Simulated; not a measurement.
**ZrSe3 (P2_1/m): given cell or relaxed cell?**

Wanted: the change of the gap of ZrSe3 (P2_1/m) on relaxing cell and ions.

Calculated with an electronic-structure code; r2SCAN, HSE06 and G0W0, plane waves, PAW.

Most raw output is cut from this account.

## (1) Set-up

It takes space group P2_1/m (No. 11, monoclinic). Conventional cell: a = 5.411 Å, b = 3.749 Å, c = 9.444 Å, α = 90.00°, β = 97.48°, γ = 90.00°. Nearest to Zr lie 8 Se at 2.72 to 2.87 Å. Nearest to Se lie 4 Zr at 2.72 to 2.87 Å. Se has 1 Se at 2.34 Å and 2 Zr at 2.73 Å nearest. Nearest to Se lie 1 Se at 2.34 Å and 2 Zr at 2.74 Å. Farther neighbours and most contacts between anions are not listed.

The cell and positions come from the Crystallography Open Database and are kept as given unless a step says otherwise. The default PAW set here is soft_2. Its files were made with PBE.

## (2) r2SCAN bands at the given cell

Levels along a band path, at the cheap level, show where the edges lie and whether the meshes to come will hold them.

This step: DFT, r2SCAN, plane waves, PAW.

input.yaml reads:

```yaml
crystal:
  lattice:
    - [5.4109, 0.0, 0.0]
    - [0.0, 3.7488, 0.0]
    - [-1.2294209091, 0.0, 9.3636349901]
  atoms:
    - { symbol: Zr, position: [0.285, 0.25, 0.656] }
    - { symbol: Zr, position: [0.715, 0.75, 0.344] }
    - { symbol: Se, position: [0.762, 0.25, 0.554] }
    - { symbol: Se, position: [0.238, 0.75, 0.446] }
    - { symbol: Se, position: [0.456, 0.25, 0.174] }
    - { symbol: Se, position: [0.544, 0.75, 0.826] }
    - { symbol: Se, position: [0.888, 0.25, 0.169] }
    - { symbol: Se, position: [0.112, 0.75, 0.831] }
kpoints:
  mp_grid: { grid: [4, 6, 4] }
  band_path:
    path:
      - [0.0, 0.0, 0.0]
      - [0.0, 0.5, 0.0]
      - [0.0, 0.5, 0.5]
      - [0.0, 0.0, 0.5]
      - [0.0, 0.0, 0.0]
      - [-0.5, 0.0, 0.5]
      - [-0.5, 0.5, 0.5]
      - [0.0, 0.5, 0.0]
      - [-0.5, 0.5, 0.0]
      - [-0.5, 0.0, 0.0]
      - [0.0, 0.0, 0.0]
    npoints: 10
hamiltonian:
  xc: r2scan
scf:
  occupations: { method: fermi_dirac, width: 0.02 }
  n_extra_bands: 6
output:
  eigenvalues: true
  forces: true
  stress: true
  write_density: true
  write_potential: true
  elf: true
  volumetric_format: npy
```

Run with:

```bash
$ dft run input.yaml --threads 3 --pin off --max-ram 92160MiB --backend cuda --events-out ev --progress --plain --runs-dir out --devices 1 --max-vram 13GiB
```

Elapsed: 22 s, on 1 × NVIDIA H100 80GB HBM3 (shared by 6 runs) with 3 threads of AMD EPYC 7R13 (Zen 3), shared host; peak memory 1.5 GiB; 39 s of CPU time.

This step gave:

```yaml
pressure: 2.375 GPa
filled_bands: 60
gap: 0.6335 eV
valence_top_at: k = (-0.100, 0.000, 0.000)
conduction_bottom_at: Y_2
least_direct_gap: 0.9285 eV
```

The gap is indirect, with the least direct gap 0.30 eV higher.

## (3) Relaxing cell and ions

Gaps follow bond lengths, so the structure is brought to rest first.

input.yaml, the sections that differ from step 2:

```yaml
kpoints:
  mp_grid: { grid: [4, 6, 2] }
scf:
  occupations: { method: fermi_dirac, width: 0.02 }
relax:
  f_tol: 0.01
  max_steps: 60
  cell: {}
output:
  write_density: true
  write_potential: true
  elf: true
  volumetric_format: npy
# crystal, hamiltonian: as in step 2
```

Run time: 34 s. Hardware: 1 × NVIDIA H100 80GB HBM3 (shared by 6 runs) with 3 threads; peak memory 1.3 GiB.

Step by step:

```csv
step,energy less that of the first step (eV),largest force component (eV/Å),pressure (GPa),volume (Å³)
1,0.0000,0.1199,2.38,189.94
2,0.0270,0.1578,-2.50,210.58
3,-0.0537,0.0607,-0.03,198.06
4,-0.0477,0.1117,0.18,201.75
5,-0.0576,0.0222,0.04,200.03
6,-0.0578,0.0116,-0.01,200.60
7,-0.0578,0.0007,0.00,200.67
8*,-0.0595,0.0006,0.00,200.67
```

Relaxation steps marked * repeat the geometry before them on a plane-wave basis chosen anew for their cell, so energy and pressure can jump there. Relaxation steps 2, 4 were tried and not accepted.

Forces are held to the 4 operations that the run works with; a distortion that breaks them can't arise in this run.

```csv
cell as run,before,after,change
a (Å),5.411,5.500,+1.6 %
b (Å),3.749,3.781,+0.9 %
c (Å),9.444,9.735,+3.1 %
β (°),97.48,97.61,+0.1 %
volume (Å³/atom),23.74,25.08,+5.7 %
```

The atoms that moved most (Å, as changes of fractional coordinates times the final cell):

```csv
atom,dx,dy,dz,length
Se7,-0.022,0.000,0.082,0.085
Se8,0.022,0.000,-0.082,0.085
Se5,0.018,0.000,0.055,0.058
Se6,-0.018,0.000,-0.055,0.058
Zr1,0.008,0.000,-0.035,0.036
Zr2,-0.008,0.000,0.035,0.036
Se4,-0.005,0.000,0.010,0.011
Se3,0.005,0.000,-0.010,0.011
```

## (4) r2SCAN at the relaxed cell

input.yaml reads:

```yaml
crystal:
  lattice:
    - [5.5000495092, 0.0, -0.0111785677]
    - [0.0, 3.7811203329, 0.0]
    - [-1.2690214003, 0.0, 9.6517683427]
  atoms:
    - { symbol: Zr, position: [0.2855244907, 0.25, 0.652345877] }
    - { symbol: Zr, position: [0.7144755093, 0.75, 0.347654123] }
    - { symbol: Se, position: [0.762622682, 0.25, 0.5529194358] }
    - { symbol: Se, position: [0.237377318, 0.75, 0.4470805642] }
    - { symbol: Se, position: [0.460632126, 0.25, 0.1797260212] }
    - { symbol: Se, position: [0.539367874, 0.75, 0.8202739788] }
    - { symbol: Se, position: [0.8859519988, 0.25, 0.1775317961] }
    - { symbol: Se, position: [0.1140480012, 0.75, 0.8224682039] }
kpoints:
  mp_grid: { grid: [4, 6, 4] }
  band_path:
    path:
      - [0.0, 0.0, 0.0]
      - [0.0, 0.5, 0.0]
      - [0.0, 0.5, 0.5]
      - [0.0, 0.0, 0.5]
      - [0.0, 0.0, 0.0]
      - [-0.5, 0.0, 0.5]
      - [-0.5, 0.5, 0.5]
      - [0.0, 0.5, 0.0]
      - [-0.5, 0.5, 0.0]
      - [-0.5, 0.0, 0.0]
      - [0.0, 0.0, 0.0]
    npoints: 10
hamiltonian:
  xc: r2scan
scf:
  occupations: { method: fermi_dirac, width: 0.02 }
  n_extra_bands: 6
output:
  eigenvalues: true
  forces: true
  stress: true
```

Wall time 24 s (1 × NVIDIA H100 80GB HBM3 (shared by 6 runs) with 3 threads); peak memory 1.3 GiB.

This step gave:

```yaml
pressure: 0.002591 GPa
gap: 0.8495 eV
valence_top_at: k = (-0.100, 0.000, 0.000)
conduction_bottom_at: Y_2
least_direct_gap: 1.039 eV
```

The gap is indirect, with the least direct gap 0.19 eV higher.

## (5) HSE06 at the relaxed cell

HSE06 mixes in a quarter of exact exchange at short range. Exchange couples all pairs of k points, which makes a full band path dear, so levels are read on the mesh and at chosen points.

This step: DFT, HSE06, plane waves, PAW.

input.yaml: that of step 4 with these lines changed.

```diff
@@ -15,3 +15,3 @@
 kpoints:
-  mp_grid: { grid: [4, 6, 4] }
+  mp_grid: { grid: [4, 4, 2] }
   band_path:
@@ -22,14 +22,12 @@
       - [0.0, 0.0, 0.5]
-      - [0.0, 0.0, 0.0]
       - [-0.5, 0.0, 0.5]
       - [-0.5, 0.5, 0.5]
-      - [0.0, 0.5, 0.0]
       - [-0.5, 0.5, 0.0]
       - [-0.5, 0.0, 0.0]
-      - [0.0, 0.0, 0.0]
-    npoints: 10
+      - [-0.1, 0.0, 0.0]
+    npoints: 1
 hamiltonian:
-  xc: r2scan
+  xc: hse06
 scf:
-  occupations: { method: fermi_dirac, width: 0.02 }
+  occupations: { method: fixed }
   n_extra_bands: 6
@@ -37,3 +35,5 @@
   eigenvalues: true
-  forces: true
-  stress: true
+  write_density: true
+  write_potential: true
+  elf: true
+  volumetric_format: npy
```

Wall time 50 s (1 × NVIDIA H100 80GB HBM3 (shared by 6 runs) with 3 threads); peak memory 1.6 GiB.

Numbers from this step:

| Quantity | Value |
| --- | --- |
| gap | 1.280 eV |
| valence top at | Γ |
| conduction bottom at | Y_2 |
| least direct gap | 1.398 eV |

The gap stands +0.43 eV against r2SCAN.

## (6) G0W0 at the relaxed cell

G0W0 replaces the xc potential by the self-energy, built once from these orbitals. Only a window of levels is corrected, while the sums run over the empty bands that the input names.

This step: G0W0 on r2SCAN, plane waves, PAW.

input.yaml: that of step 5 with these lines changed.

```diff
@@ -16,24 +16,11 @@
   mp_grid: { grid: [4, 4, 2] }
-  band_path:
-    path:
-      - [0.0, 0.0, 0.0]
-      - [0.0, 0.5, 0.0]
-      - [0.0, 0.5, 0.5]
-      - [0.0, 0.0, 0.5]
-      - [-0.5, 0.0, 0.5]
-      - [-0.5, 0.5, 0.5]
-      - [-0.5, 0.5, 0.0]
-      - [-0.5, 0.0, 0.0]
-      - [-0.1, 0.0, 0.0]
-    npoints: 1
 hamiltonian:
-  xc: hse06
+  xc: r2scan
 scf:
   occupations: { method: fixed }
-  n_extra_bands: 6
-output:
-  eigenvalues: true
-  write_density: true
-  write_potential: true
-  elf: true
-  volumetric_format: npy
+gw:
+  n_empty_bands: 469
+  ecut_chi: 102
+  qp_bands: [v2, c2]
+  qp_kpoints: band_edges
+  screening: { model: contour_deformation }
```

Elapsed: 35 s, on 1 × NVIDIA H100 80GB HBM3 (shared by 6 runs) with 3 threads; peak memory 2.9 GiB.

This step gave:

```
bands summed                                 : 529
RPA ε∞ on this mesh (eigenvalues)            : 5.188, 9.260, 11.13
plane waves in the screening matrix          : 477
G0W0 gap on the mesh                         : 1.483 eV
k of the valence top                         : 0, 0, 0
k of the conduction bottom                   : 0, 0, -0.5
starting gap on the mesh                     : 0.8505 eV
least direct G0W0 gap on the computed points : 1.500 eV
```

The gap on the mesh goes from 0.85 eV to 1.48 eV, a correction of +0.63 eV, though a band edge has moved to another state.

## (7) G0W0 at the given cell

input.yaml reads:

```yaml
crystal:
  lattice:
    - [5.4109, 0.0, 0.0]
    - [0.0, 3.7488, 0.0]
    - [-1.2294209091, 0.0, 9.3636349901]
  atoms:
    - { symbol: Zr, position: [0.285, 0.25, 0.656] }
    - { symbol: Zr, position: [0.715, 0.75, 0.344] }
    - { symbol: Se, position: [0.762, 0.25, 0.554] }
    - { symbol: Se, position: [0.238, 0.75, 0.446] }
    - { symbol: Se, position: [0.456, 0.25, 0.174] }
    - { symbol: Se, position: [0.544, 0.75, 0.826] }
    - { symbol: Se, position: [0.888, 0.25, 0.169] }
    - { symbol: Se, position: [0.112, 0.75, 0.831] }
kpoints:
  mp_grid: { grid: [4, 4, 2] }
hamiltonian:
  xc: r2scan
scf:
  occupations: { method: fixed }
gw:
  n_empty_bands: 444
  ecut_chi: 102
  qp_bands: [v2, c2]
  qp_kpoints: band_edges
  screening: { model: contour_deformation }
```

The job ended after 52 s (1 × NVIDIA H100 80GB HBM3 (shared by 6 runs) with 3 threads; peak memory 2.7 GiB; 96 s of CPU time).

Numbers from this step:

```yaml
bands_summed: 504
rpa_eps_infinity_on_this_mesh_eigenvalues: 5.901, 10.89, 11.88
plane_waves_in_the_screening_matrix: 445
g0w0_gap_on_the_mesh: 1.209 eV
k_of_the_valence_top: 0, 0, 0
k_of_the_conduction_bottom: -0.5, 0, 0
starting_gap_on_the_mesh: 0.6314 eV
least_direct_g0w0_gap_on_the_computed_points: 1.464 eV
```

The gap on the mesh goes from 0.63 eV to 1.21 eV, a correction of +0.58 eV. Between the two edge states, bare exchange in place of the xc potential would open the gap by 5.28 eV, and correlation takes back 4.70 eV.

## (8) Together

G0W0 rows are gaps on the mesh, lowered by the amount that the mesh misses the start's edges, a rough step that assumes the same correction there.

```csv
level,given cell (eV),relaxed cell (eV),change (eV)
r2SCAN,0.63,0.85,+0.22
HSE06,-,1.28,-
G0W0@r2SCAN,1.21,1.48,+0.27
```

## (9) Summary of results

| Item | Value |
| --- | --- |
| volume change | +5.7 % |
| r2SCAN, given cell | 0.63 eV |
| r2SCAN, relaxed cell | 0.85 eV |
| HSE06, relaxed cell | 1.28 eV |
| G0W0@r2SCAN, relaxed cell | 1.48 eV |
| G0W0@r2SCAN, given cell | 1.21 eV |
| known limits | not at the basis limit; no spin-orbit coupling; coarse k mesh |

What this shows: Relaxation changes the volume by +5.7 % and the gap by +0.22 eV (r2SCAN) and +0.27 eV (G0W0@r2SCAN). Bands and cutoff are finite, so the gap is not at the basis limit. The miss can reach some tenths of an eV and take either sign; the mesh is an error of its own. The 4×4×2 mesh is coarse for this cell (its supercell is 15 Å along the shortest edge). The RPA ε∞ on it, from the r2SCAN start, is 5.90, 10.89 and 11.88; such meshes misread the long-range screening, most where the gap is narrow. The many-body steps are scalar-relativistic: spin-orbit coupling is not in them.

[Paths, hosts, dates, memory and timing lines, banners, echoed tables and standing remarks are left out of the program output.]

[Logs are printed without paths, hosts, clocks, repeated set-up lines and the standing remarks that a program may print on its own settings, such as how far it seeks lower states.]

[Runs of the session that timed out or met a known fault of the program may be left out.]

[Cells called generated may have been cut or substituted from an entry of the Crystallography Open Database or the Materials Project.]

[Hosts, paths, dates, database ids (printed as entryN), source tags and the programs' standing remarks are cut or masked in the printed files.]
